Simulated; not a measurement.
# Mg (P6_3/mmc, 2 atoms in the cell): pressure against volume, fitted and tested on a withheld row

System: Mg (P6_3/mmc, 2 atoms in the cell), 2 Mg in the cell. From the study “Mg (P6_3/mmc, 2 atoms in the cell): zone-centre modes under pressure”.

Method: DFT PBEsol, scalar-relativistic, plane waves, PAW; PAW set soft_1. Settings shared by all rows: cutoff 420 eV, 15×15×8 k-mesh. The PAW files were made for PBE; the program adapts parts of them to the functional of the run, but their partial waves stay those of PBE, an approximation that was not tested in this session. Only the zone centre was solved, so an instability at another wavevector cannot show here.

Each row is one cell with its response, relaxed at fixed volume as far as symmetry leaves anything free; energies are extrapolated to zero smearing, and E0 is that at rest; shape and atoms are relaxed in each cell where symmetry leaves them free; all runs use 15×15×8 k points and Methfessel-Paxton smearing of 0.2 eV.

Computed values, one withheld:

| volume (Å³/atom) | pressure (GPa) |
| --- | --- |
| 20.24 | ? |
| 20.69 | 3.674 |
| 21.14 | 2.614 |
| 21.589 | 1.655 |
| 22.039 | 0.787 |
| 22.264 | 0.385 |
| 22.489 | 0.003 |
| 22.939 | -0.707 |
| 23.389 | -1.349 |
| 23.838 | -1.930 |

Q: What pressure should the row at volume = 20.24 Å³/atom hold? Fit a suitable law to the other rows.

**Law.** The bulk modulus is B = −dP/d ln V, and it changes with volume, so the pressure is fitted as a parabola in u = ln(V/22.264). In symbols, P = c0 + c1 u + c2 u², with pressure in GPa.

**Fit.** Least squares on 9 rows gives c0 = 0.38482, c1 = -39.0892 and c2 = 77.6009.

| volume (Å³/atom) | u | computed | fit | computed − fit |
| --- | --- | --- | --- | --- |
| 20.69 | -0.073321 | 3.674 | 3.6680 | 0.0060 |
| 21.14 | -0.051804 | 2.614 | 2.6181 | -0.0041 |
| 21.589 | -0.030787 | 1.655 | 1.6618 | -0.0068 |
| 22.039 | -0.010157 | 0.787 | 0.7899 | -0.0029 |
| 22.264 | 0 | 0.385 | 0.3848 | 0.0002 |
| 22.489 | 0.010055 | 0.003 | -0.0004 | 0.0034 |
| 22.939 | 0.029867 | -0.707 | -0.7135 | 0.0065 |
| 23.389 | 0.049295 | -1.349 | -1.3535 | 0.0045 |
| 23.838 | 0.06831 | -1.930 | -1.9233 | -0.0067 |

At V = 22.264, where u = 0, the slope gives B = −dP/d ln V = 39.1 GPa. The fit crosses zero pressure at u = 0.01, V = 22.49 Å³/atom.

**Prediction.** At volume = 20.24 Å³/atom, u = -0.09531, so the law predicts 4.8153 GPa. The computed value is 4.847 GPa, 0.0317 above the prediction (0.7 % of it). The row lies beyond the fitted rows, so this is an extrapolation. The miss is 6.3 times the rms residual of the fit, 0.0050.

Measured cost of this study's runs, whether or not they are used above (PBEsol, Mg, 2 atoms, k-mesh 15×15×8, cutoff 420 eV), all on 4 threads of Arm Neoverse V1, shared host:

| run | runs | wall time |
| --- | --- | --- |
| cell relaxation | 11 | 3.1 to 4.7 s each |
| DFPT phonons | 10 | 10 to 11 s each |

[Hosts, paths, dates, database ids (printed as entryN), source tags and the programs' standing remarks are cut or masked in the printed files.]
